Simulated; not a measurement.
# H_i (8-fold void) in SiO2 (P3_221), charge −1

How does the lattice of SiO2 (P3_221) respond to H_i (8-fold void) at charge −1, and which states lie at the filling edge? The model is a cell of 72 host atoms with 1 H put in.

Calculated with an electronic-structure code; plane-wave PAW DFT, PBEsol and r2SCAN; relaxation and single points of a defect supercell at fixed charge in a uniform background.

## 1. The starting structure

The cell holds 73 atoms: 24 Si, 48 O and 1 H. Its edges and angles: a = 9.896 Å, b = 9.896 Å, c = 10.882 Å, α = 90.0°, β = 90.0°, γ = 120.0°. It derives from SiO2 (space group P3_221). Nearest the centre at fractional (1.000, 0.174, 0.417): H73 at 0.00 Å, O53 at 2.28 Å, O4 at 2.28 Å, O59 at 2.28 Å, O7 at 2.28 Å, O15 at 2.39 Å, O45 at 2.39 Å, Si11 at 2.48 Å. The cell carries charge −1.

Screening for the image-charge correction: ε∞ = (2.49, 2.49, 2.52), ε0 = (4.62, 4.62, 4.85), from a response run on this crystal (DFPT, PBEsol) at that run's own cell.

The cell's shortest repeat is 9.9 Å.

## 2. Geometry, PBEsol

Random displacements of about 0.05 Å break the site symmetry at the start, so that the relaxation can reach a distorted minimum if there is one. Forces are taken at one point at (¼, ¼, ¼). The cell holds 1 electron more than the neutral one, with a uniform background that keeps it neutral on the whole.

Input file qm1.relax/input.yaml:

```yaml
crystal:
  lattice:
    - [9.89597334, 0.0, 0.0]
    - [-4.94798667, 8.57016431, 0.0]
    - [0.0, 0.0, 10.88247842]
  atoms:
    - { symbol: Si, position: [0.0, 0.23518716, 0.16666667] }
    - { symbol: Si, position: [0.26481284, 0.26481284, 0.0] }
    - { symbol: Si, position: [0.23518716, 0.0, 0.33333333] }
    - { symbol: O, position: [0.0728039, 0.36653248, 0.27390324] }
    - { symbol: O, position: [0.29372858, 0.4271961, 0.44056991] }
    - { symbol: O, position: [0.13346752, 0.20627142, 0.10723658] }
    - { symbol: O, position: [0.20627142, 0.13346752, 0.39276342] }
    - { symbol: O, position: [0.4271961, 0.29372858, 0.05943009] }
    - { symbol: O, position: [0.36653248, 0.0728039, 0.22609676] }
    - { symbol: Si, position: [0.0, 0.23518716, 0.66666667] }
    - { symbol: Si, position: [0.26481284, 0.26481284, 0.5] }
    - { symbol: Si, position: [0.23518716, 0.0, 0.83333333] }
    - { symbol: O, position: [0.0728039, 0.36653248, 0.77390324] }
    - { symbol: O, position: [0.29372858, 0.4271961, 0.94056991] }
    - { symbol: O, position: [0.13346752, 0.20627142, 0.60723658] }
    - { symbol: O, position: [0.20627142, 0.13346752, 0.89276342] }
    - { symbol: O, position: [0.4271961, 0.29372858, 0.55943009] }
    - { symbol: O, position: [0.36653248, 0.0728039, 0.72609676] }
    - { symbol: Si, position: [0.0, 0.73518716, 0.16666667] }
    - { symbol: Si, position: [0.26481284, 0.76481284, 0.0] }
    - { symbol: Si, position: [0.23518716, 0.5, 0.33333333] }
    - { symbol: O, position: [0.0728039, 0.86653248, 0.27390324] }
    - { symbol: O, position: [0.29372858, 0.9271961, 0.44056991] }
    - { symbol: O, position: [0.13346752, 0.70627142, 0.10723658] }
    - { symbol: O, position: [0.20627142, 0.63346752, 0.39276342] }
    - { symbol: O, position: [0.4271961, 0.79372858, 0.05943009] }
    - { symbol: O, position: [0.36653248, 0.5728039, 0.22609676] }
    - { symbol: Si, position: [0.0, 0.73518716, 0.66666667] }
    - { symbol: Si, position: [0.26481284, 0.76481284, 0.5] }
    - { symbol: Si, position: [0.23518716, 0.5, 0.83333333] }
    - { symbol: O, position: [0.0728039, 0.86653248, 0.77390324] }
    - { symbol: O, position: [0.29372858, 0.9271961, 0.94056991] }
    - { symbol: O, position: [0.13346752, 0.70627142, 0.60723658] }
    - { symbol: O, position: [0.20627142, 0.63346752, 0.89276342] }
    - { symbol: O, position: [0.4271961, 0.79372858, 0.55943009] }
    - { symbol: O, position: [0.36653248, 0.5728039, 0.72609676] }
    - { symbol: Si, position: [0.5, 0.23518716, 0.16666667] }
    - { symbol: Si, position: [0.76481284, 0.26481284, 0.0] }
    - { symbol: Si, position: [0.73518716, 0.0, 0.33333333] }
    - { symbol: O, position: [0.5728039, 0.36653248, 0.27390324] }
    - { symbol: O, position: [0.79372858, 0.4271961, 0.44056991] }
    - { symbol: O, position: [0.63346752, 0.20627142, 0.10723658] }
    - { symbol: O, position: [0.70627142, 0.13346752, 0.39276342] }
    - { symbol: O, position: [0.9271961, 0.29372858, 0.05943009] }
    - { symbol: O, position: [0.86653248, 0.0728039, 0.22609676] }
    - { symbol: Si, position: [0.5, 0.23518716, 0.66666667] }
    - { symbol: Si, position: [0.76481284, 0.26481284, 0.5] }
    - { symbol: Si, position: [0.73518716, 0.0, 0.83333333] }
    - { symbol: O, position: [0.5728039, 0.36653248, 0.77390324] }
    - { symbol: O, position: [0.79372858, 0.4271961, 0.94056991] }
    - { symbol: O, position: [0.63346752, 0.20627142, 0.60723658] }
    - { symbol: O, position: [0.70627142, 0.13346752, 0.89276342] }
    - { symbol: O, position: [0.9271961, 0.29372858, 0.55943009] }
    - { symbol: O, position: [0.86653248, 0.0728039, 0.72609676] }
    - { symbol: Si, position: [0.5, 0.73518716, 0.16666667] }
    - { symbol: Si, position: [0.76481284, 0.76481284, 0.0] }
    - { symbol: Si, position: [0.73518716, 0.5, 0.33333333] }
    - { symbol: O, position: [0.5728039, 0.86653248, 0.27390324] }
    - { symbol: O, position: [0.79372858, 0.9271961, 0.44056991] }
    - { symbol: O, position: [0.63346752, 0.70627142, 0.10723658] }
    - { symbol: O, position: [0.70627142, 0.63346752, 0.39276342] }
    - { symbol: O, position: [0.9271961, 0.79372858, 0.05943009] }
    - { symbol: O, position: [0.86653248, 0.5728039, 0.22609676] }
    - { symbol: Si, position: [0.5, 0.73518716, 0.66666667] }
    - { symbol: Si, position: [0.76481284, 0.76481284, 0.5] }
    - { symbol: Si, position: [0.73518716, 0.5, 0.83333333] }
    - { symbol: O, position: [0.5728039, 0.86653248, 0.77390324] }
    - { symbol: O, position: [0.79372858, 0.9271961, 0.94056991] }
    - { symbol: O, position: [0.63346752, 0.70627142, 0.60723658] }
    - { symbol: O, position: [0.70627142, 0.63346752, 0.89276342] }
    - { symbol: O, position: [0.9271961, 0.79372858, 0.55943009] }
    - { symbol: O, position: [0.86653248, 0.5728039, 0.72609676] }
    - { symbol: H, position: [1.0, 0.173757, 0.416667] }
  host:
    repeats: [2, 2, 2]
    atoms:
      - { symbol: Si, position: [0.0, 0.47037431, 0.33333333] }
      - { symbol: Si, position: [0.52962569, 0.52962569, 0.0] }
      # ... 7 more atoms of the perfect host
total_charge: -1
basis:
  ecutwfc: 420
  xc_grid: 2
hamiltonian:
  xc: pbesol
kpoints:
  mp_grid: { grid: [1, 1, 1], shift: [0.25, 0.25, 0.25] }
scf:
  occupations: { method: fixed }
  max_iter: 80
output:
  forces: true
  charged_corrections:
    epsilon: [2.49, 2.49, 2.52]
    static_epsilon: [4.62, 4.62, 4.85]
    defect_position: [1.0, 0.173757, 0.416667]
relax:
  f_tol: 0.02
  max_steps: 80
  random_displacement: { amplitude: 0.05, seed: 1086 }
checkpoint:
  write: "../qm1.relax.run"
  compress: false
  write_wavefunctions: true
  write_every: 100000
```

Started as:

```
> dft run input.yaml --threads 8 --pin off --max-ram 22609MiB --backend cpu --events-out ev --progress --plain --runs-dir out
```

Numbers of over 12 decimals in the logs are rounded to 6 here.

What it wrote:

```text
[... repeated set-up lines and file paths are left out, and long positions are rounded to six places ...]
Engine: dft, aarch64-unknown-linux-gnu
Pseudopotentials: kind: paw
Pseudopotential: Si, paw, valence charge 4, recommended cutoff 420 eV (normal), Si.paw
Pseudopotential: O, paw, valence charge 6, recommended cutoff 420 eV (normal), O.paw
Pseudopotential: H, paw, valence charge 1, recommended cutoff 420 eV (normal), H.paw
Functional definition: PBEsol
  exchange = pbesol_x
  correlation = pbesol_c
Crystal: 73 atoms, lattice volume = 922.944 Å³
Basis set: ecut = 420 eV, 18049 PW (Γ), exchange–correlation on 144×144×150 points (8 copies of the dense FFT grid, shifted against one another)
Bands: 266, of which v1, the nominal top of the filled ones, is band 193 counted from 1 (192 counted from 0)
Symmetry: 1 space group operations
k-points: 1
Non-local potential: Si, projectors of the file, l = 0: 2, l = 1: 2, l = 2: 2
Non-local potential: O, projectors of the file, l = 0: 2, l = 1: 2, l = 2: 1
Non-local potential: H, projectors of the file, l = 0: 2, l = 1: 1
PAW form: soft (Blöchl's): semilocal exchange-correlation on the pseudo side does not see the compensation charge
PAW frozen core: Si, regenerated for the run's functional, and the local potential with it (the file was generated under x = pbe(κ = 0.804, μ = 0.219515), c = pbe(β = 0.066725))
PAW frozen core: O, regenerated for the run's functional, and the local potential with it (the file was generated under x = pbe(κ = 0.804, μ = 0.219515), c = pbe(β = 0.066725))
PAW one-centre angular grid: Si, 110 points (default); XC on 64 Gauss nodes
PAW one-centre angular grid: O, 110 points (default); XC on 64 Gauss nodes
PAW one-centre angular grid: H, 110 points (default); XC on 64 Gauss nodes
Initial density: superposition of atomic densities (neutral atoms scaled as one to the charged cell's electrons: chi_scale 0, normalization atom), corrected by the library's trained network
Initial wavefunctions: pseudopotential atomic-orbital guess
Functional: x = pbesol(κ = 0.804, μ = 0.123457), c = pbesol(β = 0.046)
SCF iter   1: F=—  HF=-41923.249811 eV  |F-HF|=—  |Δ(HF+E_count)|=         —  Δρ=2.34e-2  dr2=7.30e0  ethr=1.77e-3  ⟨swp⟩=4.0  Hψ=967  notcnv=0  defer=70
preconditioner: auto → Resta (q_TF=auto, 2.359 Å⁻¹)  ε∞=3.1  [insulator: Δε(μ)=3.132 eV  Ē_g=16.544 eV  n_scr=212 (ndim 8)  ℏωp=24.0 eV  f_vac=0.113  ε∞_Penn≈3.1]
SCF iter   2: F=—  HF=-41921.063302 eV  |F-HF|=—  |Δ(HF+E_count)|=    2.19e0  Δρ=5.92e-3  dr2=8.39e-1  ethr=1.77e-3  ⟨swp⟩=4.0  Hψ=422  notcnv=0  defer=71
SCF iter   3: F=—  HF=-41920.930738 eV  |F-HF|=—  |Δ(HF+E_count)|=   1.33e-1  Δρ=5.91e-3  dr2=4.76e-1  ethr=2.17e-4  ⟨swp⟩=3.0  Hψ=280  notcnv=0  defer=71
SCF iter   4: F=—  HF=-41920.898242 eV  |F-HF|=—  |Δ(HF+E_count)|=   3.25e-2  Δρ=1.59e-3  dr2=4.35e-2  ethr=1.23e-4  ⟨swp⟩=2.0  Hψ=276  notcnv=0  defer=71
SCF iter   5: F=—  HF=-41920.900873 eV  |F-HF|=—  |Δ(HF+E_count)|=   2.63e-3  Δρ=1.88e-3  dr2=3.71e-2  ethr=1.13e-5  ⟨swp⟩=3.0  Hψ=356  notcnv=0  defer=71
SCF iter   6: F=—  HF=-41920.901855 eV  |F-HF|=—  |Δ(HF+E_count)|=   9.82e-4  Δρ=1.62e-3  dr2=4.90e-2  ethr=9.61e-6  ⟨swp⟩=2.0  Hψ=201  notcnv=0  defer=71
SCF iter   7: F=—  HF=-41920.897809 eV  |F-HF|=—  |Δ(HF+E_count)|=   4.05e-3  Δρ=5.04e-4  dr2=5.33e-3  ethr=9.61e-6  ⟨swp⟩=2.0  Hψ=200  notcnv=0  defer=71
SCF iter   8: F=—  HF=-41920.896298 eV  |F-HF|=—  |Δ(HF+E_count)|=   1.51e-3  Δρ=9.45e-5  dr2=1.50e-4  ethr=1.38e-6  ⟨swp⟩=2.0  Hψ=275  notcnv=0  defer=68
SCF iter   9: F=-41920.896294 eV  HF=-41920.896297 eV  |F-HF|=2.22e-6  |Δ(HF+E_count)|=   1.15e-6  Δρ=2.44e-5  dr2=5.71e-6  ethr=2.59e-9  ⟨swp⟩=4.0  Hψ=941  notcnv=0
SCF 1 converged in 9 iterations: F = -41920.896294 eV  dr2 = 5.71e-6
  greatest PAW one-centre occupation: 0.868 electrons in one spin orbital (limit 2), on the O atom at site 6 (counted from 0), in its partial waves of l = 0
relax step   1: F+E_penalty+E_count = -41920.89629437 eV  Δ(F+E_penalty+E_count) = +0.000e0 eV  max|allowed force component| = 4.553e0 eV/Å  Δτ_max = 0.0000 Å  (9 SCF iters, dr2 threshold 1.00e-5 eV, accepted)
[... the SCF cycles and remarks between the steps are left out from here to the last step ...]
relax step   2: F+E_penalty+E_count = -41923.11143812 eV  Δ(F+E_penalty+E_count) = -2.215e0 eV  max|allowed force component| = 3.099e0 eV/Å  Δτ_max = 0.1991 Å  (6 SCF iters, dr2 threshold 1.00e-4 eV, accepted)
relax step   3: F+E_penalty+E_count = -41925.08106527 eV  Δ(F+E_penalty+E_count) = -1.970e0 eV  max|allowed force component| = 1.879e0 eV/Å  Δτ_max = 0.2000 Å  (6 SCF iters, dr2 threshold 1.00e-4 eV, accepted)
relax step   4: F+E_penalty+E_count = -41925.79657539 eV  Δ(F+E_penalty+E_count) = -7.155e-1 eV  max|allowed force component| = 5.038e-1 eV/Å  Δτ_max = 0.2000 Å  (6 SCF iters, dr2 threshold 1.00e-4 eV, accepted)
relax step   5: F+E_penalty+E_count = -41925.83885927 eV  Δ(F+E_penalty+E_count) = -4.228e-2 eV  max|allowed force component| = 3.847e-1 eV/Å  Δτ_max = 0.0303 Å  (5 SCF iters, dr2 threshold 1.82e-5 eV, accepted)
relax step   6: F+E_penalty+E_count = -41926.07432810 eV  Δ(F+E_penalty+E_count) = -2.355e-1 eV  max|allowed force component| = 1.049e0 eV/Å  Δτ_max = 0.1955 Å  (7 SCF iters, dr2 threshold 1.06e-5 eV, accepted)
relax step   7: F+E_penalty+E_count = -41926.30399381 eV  Δ(F+E_penalty+E_count) = -2.297e-1 eV  max|allowed force component| = 7.998e-1 eV/Å  Δτ_max = 0.1956 Å  (5 SCF iters, dr2 threshold 1.00e-4 eV, accepted)
relax step   8: F+E_penalty+E_count = -41926.37853561 eV  Δ(F+E_penalty+E_count) = -7.454e-2 eV  max|allowed force component| = 9.795e-1 eV/Å  Δτ_max = 0.1569 Å  (6 SCF iters, dr2 threshold 1.00e-4 eV, accepted)
relax step   9: F+E_penalty+E_count = -41926.54792487 eV  Δ(F+E_penalty+E_count) = -1.694e-1 eV  max|allowed force component| = 3.876e-1 eV/Å  Δτ_max = 0.2000 Å  (6 SCF iters, dr2 threshold 1.00e-4 eV, accepted)
relax step  10: F+E_penalty+E_count = -41926.56847653 eV  Δ(F+E_penalty+E_count) = -2.055e-2 eV  max|allowed force component| = 2.380e-1 eV/Å  Δτ_max = 0.2000 Å  (6 SCF iters, dr2 threshold 2.35e-5 eV, accepted)
relax step  11: F+E_penalty+E_count = -41926.57986866 eV  Δ(F+E_penalty+E_count) = -1.139e-2 eV  max|allowed force component| = 1.327e-1 eV/Å  Δτ_max = 0.0878 Å  (6 SCF iters, dr2 threshold 8.87e-6 eV, accepted)
relax step  12: F+E_penalty+E_count = -41926.58283929 eV  Δ(F+E_penalty+E_count) = -2.971e-3 eV  max|allowed force component| = 2.632e-2 eV/Å  Δτ_max = 0.0505 Å  (5 SCF iters, dr2 threshold 5.47e-6 eV, accepted)
SCF iter   1: F=—  HF=-41926.584837 eV  |F-HF|=—  |Δ(HF+E_count)|=         —  Δρ=6.50e-4  dr2=2.31e-3  ethr=6.93e-6  ⟨swp⟩=5.0  Hψ=533  notcnv=0  defer=71
SCF iter   2: F=—  HF=-41926.584332 eV  |F-HF|=—  |Δ(HF+E_count)|=   5.05e-4  Δρ=3.50e-4  dr2=6.83e-4  ethr=5.98e-7  ⟨swp⟩=2.0  Hψ=278  notcnv=0  defer=71
SCF iter   3: F=—  HF=-41926.584160 eV  |F-HF|=—  |Δ(HF+E_count)|=   1.72e-4  Δρ=8.10e-5  dr2=4.13e-5  ethr=1.77e-7  ⟨swp⟩=2.0  Hψ=347  notcnv=0  defer=67
SCF iter   4: F=—  HF=-41926.583077 eV  |F-HF|=—  |Δ(HF+E_count)|=   1.08e-3  Δρ=2.30e-5  dr2=2.80e-6  ethr=1.07e-8  ⟨swp⟩=2.0  Hψ=385  notcnv=0  defer=67
SCF iter   5: F=—  HF=-41926.583077 eV  |F-HF|=—  |Δ(HF+E_count)|=   9.57e-7  Δρ=7.33e-6  dr2=3.86e-7  ethr=7.25e-10  ⟨swp⟩=2.0  Hψ=353  notcnv=0  defer=67
SCF iter   6: F=-41926.583077 eV  HF=-41926.583077 eV  |F-HF|=7.88e-9  |Δ(HF+E_count)|=   5.65e-8  Δρ=2.83e-6  dr2=6.16e-8  ethr=2.59e-11  ⟨swp⟩=5.0  Hψ=805  notcnv=0
SCF 13 converged in 6 iterations: F = -41926.583077 eV  dr2 = 6.16e-8
relax step  13: F+E_penalty+E_count = -41926.58307741 eV  Δ(F+E_penalty+E_count) = -2.381e-4 eV  max|allowed force component| = 1.095e-2 eV/Å  Δτ_max = 0.0136 Å  (6 SCF iters, accepted)
NSCF: frozen V_eff on 1 k-points
the band table was solved once a step of the walk had ended and its energy, with any forces and stress, was formed, with the checks that follow a solve (1413 applications of the Hamiltonian). They found nothing against the state; [...]
SCF converged after 6 iterations
Free energy (F): -41926.583077 eV
Harris-Foulkes:  -41926.583077 eV  (|F-HF|=7.88e-9)
Internal energy: -41926.583077 eV  (E = F + TS)
E sigma→0 (E₀):  -41926.583077 eV
Fermi energy:    4.469088 eV
--- Per-component energies (eV) ---
  E_band       = -1700.183330
  E_kinetic    = 9648.160999
  E_local      = -23669.901861  (includes V_loc(G=0)·N_el)
  E_nonlocal   = 2907.318456
  E_hartree    = 8461.345524
  E_xc         = -4855.059718
  E_vxc        = -5671.456362  (∫ρ·V_xc dr)
  E_paw        = -19341.969157  (= ΣΔE_a)
  E_vpaw       = -1837.111152  (= ΣTr[D̂ρ^β])
  E_aug_tail   = 0.122850  (compensation charges beyond the density's cutoff)
  E_ewald      = -15079.051446
  E_core_change = 2.451275  (= ΣΔE_core)
  E_smearing   = -0.000000  (= −TS)
  E_closure    = 0.000000  (closes the sum)
  E_deformation_potential = -11.728526  (in the stress; not in F)
  Σ components = -41926.583077   (vs F -41926.583077, Δ=0.00e0)
--- Forces (eV/Å), atoms counted from 1 ---
  atom   1  Si    -0.00199405     0.00026494    -0.00005883
  atom   2  Si     0.00060870     0.00000832     0.00137793
  [... 1 atom left out ...]
  atom   4  O     -0.00549471    -0.00161953    -0.00286308
  atom   5  O     -0.00384084    -0.00029047     0.01095055
  [... 1 atom left out ...]
  atom   7  O     -0.00191290     0.00073215     0.00554063
  [... 3 atoms left out ...]
  atom  11  Si     0.00559997     0.00374045    -0.00928695
  [... 3 atoms left out ...]
  atom  15  O     -0.00362214     0.00450452     0.00460101
  [... 23 atoms left out ...]
  atom  39  Si     0.00166009     0.00401556     0.00020771
  [... 5 atoms left out ...]
  atom  45  O     -0.00126315    -0.00042154    -0.00215259
  [... 7 atoms left out ...]
  atom  53  O      0.00954374     0.00096564    -0.00401494
  [... 5 atoms left out ...]
  atom  59  O     -0.00095154     0.00140149    -0.00257491
  [... 13 atoms left out ...]
  atom  73  H      0.00451792    -0.00148135    -0.00860213
  max |Σ_I F_I| component: 9.07e-5 eV/Å
--- Charged-cell corrections in eV (Makov–Payne, q = -1.000 e, ε = [4.620, 4.620, 4.850]) ---
  F (periodic)     = -41926.583077  (uncorrected; the corrections below are reported, never added to it)
  E_corr1          = +0.447357  (monopole, q²α_M/2ε̄L, of the cell on which ε is isotropic)
  F Makov-Payne    = -41926.135721  (F + E_corr1; no measured alignment; for a localised charge, not one spread in a band: unchecked)
  no potential alignment in this run, which stands beside a crystal: run the host's input off dft write-host-input, and read the two finished runs by dft place-levels (neither reads a slab, a wire or a sheet, whose cell leaves a vacuum)
--- Band table (eV) ---
  k-point 0: bands = ["-16.8941", "-16.7381", "-16.7223", "-16.6675", [... 258 left out ...] "14.0538", "14.0595", "14.1134", "14.1616"]
--- Relaxed structure (13 steps of the walk, 13 accepted, 0 SCFs on fresh bases) ---
  F+E_penalty+E_count = -41926.58307741 eV   max|allowed force component| = 1.095e-2 eV/Å
  atoms:
    - { symbol: Si, position: [0.002409, 0.242161, 0.165414] }
    - { symbol: Si, position: [0.265476, 0.263892, 0.002607] }
    [... 1 atom left out ...]
    - { symbol: O, position: [0.075607, 0.384974, 0.261887] }
    - { symbol: O, position: [0.306428, 0.442634, 0.433153] }
    [... 1 atom left out ...]
    - { symbol: O, position: [0.224558, 0.137255, 0.381613] }
    [... 3 atoms left out ...]
    - { symbol: Si, position: [0.222121, 0.258563, 0.487990] }
    [... 3 atoms left out ...]
    - { symbol: O, position: [0.143636, 0.222014, 0.632230] }
    [... 23 atoms left out ...]
    - { symbol: Si, position: [0.740978, 0.006548, 0.336214] }
    [... 5 atoms left out ...]
    - { symbol: O, position: [0.871064, 0.081594, 0.228555] }
    [... 7 atoms left out ...]
    - { symbol: O, position: [0.915984, 0.299570, 0.580741] }
    [... 5 atoms left out ...]
    - { symbol: O, position: [0.789543, 0.921747, 0.440150] }
    [... 13 atoms left out ...]
    - { symbol: H, position: [1.060683, 0.216923, 0.438670] }
```

It took 74 s on 8 threads of Arm Neoverse V2, shared host; peak memory 1.6 GiB; 8.9 min of CPU time.

Relaxation path:

| step | energy less that of the first step (eV) | largest force component (eV/Å) |
| --- | --- | --- |
| 1 | 0.0000 | 4.5533 |
| 2 | -2.2151 | 3.0991 |
| 3 | -4.1848 | 1.8795 |
| 4 | -4.9003 | 0.5038 |
| 5 | -4.9426 | 0.3847 |
| 6 | -5.1780 | 1.0487 |
| 7 | -5.4077 | 0.7998 |
| 8 | -5.4822 | 0.9795 |
| 9 | -5.6516 | 0.3876 |
| 10 | -5.6722 | 0.2380 |
| 11 | -5.6836 | 0.1327 |
| 12 | -5.6865 | 0.0263 |
| 13 | -5.6868 | 0.0110 |

The atoms that moved most (Å, from the sites as typed, ahead of the random displacement, the mean shift of all atoms taken out):

```csv
atom,dx,dy,dz,length
H73,0.393,0.365,0.240,0.587
Si11,-0.386,-0.059,-0.130,0.411
O15,0.028,0.130,0.273,0.303
O17,-0.259,-0.031,-0.079,0.273
O53,-0.134,0.045,0.233,0.272
Si46,-0.230,0.051,-0.125,0.267
O51,-0.193,0.055,-0.078,0.215
O4,-0.058,0.153,-0.130,0.209
```

The largest force component ends at 0.0110 eV/Å, within the tolerance of 0.02 eV/Å. The energy fell by 5.69 eV, counted from the randomly displaced start.

Neighbours of H73 at the end:

```csv
atom,distance (Å)
Si11,1.534
O7,2.217
O15,2.252
O5,2.340
O4,2.499
O53,2.506
Si10,2.707
Si21,2.774
O59,2.810
O45,2.834
```

Among the atoms that came to bonding distance: Si11–H73 1.53 Å (from 2.48).

(Continued in part 2 of 2.)

[Logs are printed without paths, hosts, clocks, repeated set-up lines and the standing remarks that a program may print on its own settings, such as how far it seeks lower states.]

[Hosts, paths, dates, database ids (printed as entryN), source tags and the programs' standing remarks are cut or masked in the printed files.]

[A defect's name tells the site on which it was built; relaxed atoms can leave that site.]

[For some hosts the program warned that the k-mesh of the response run may be too coarse for force constants and the static dielectric constant; such warnings are not shown here.]
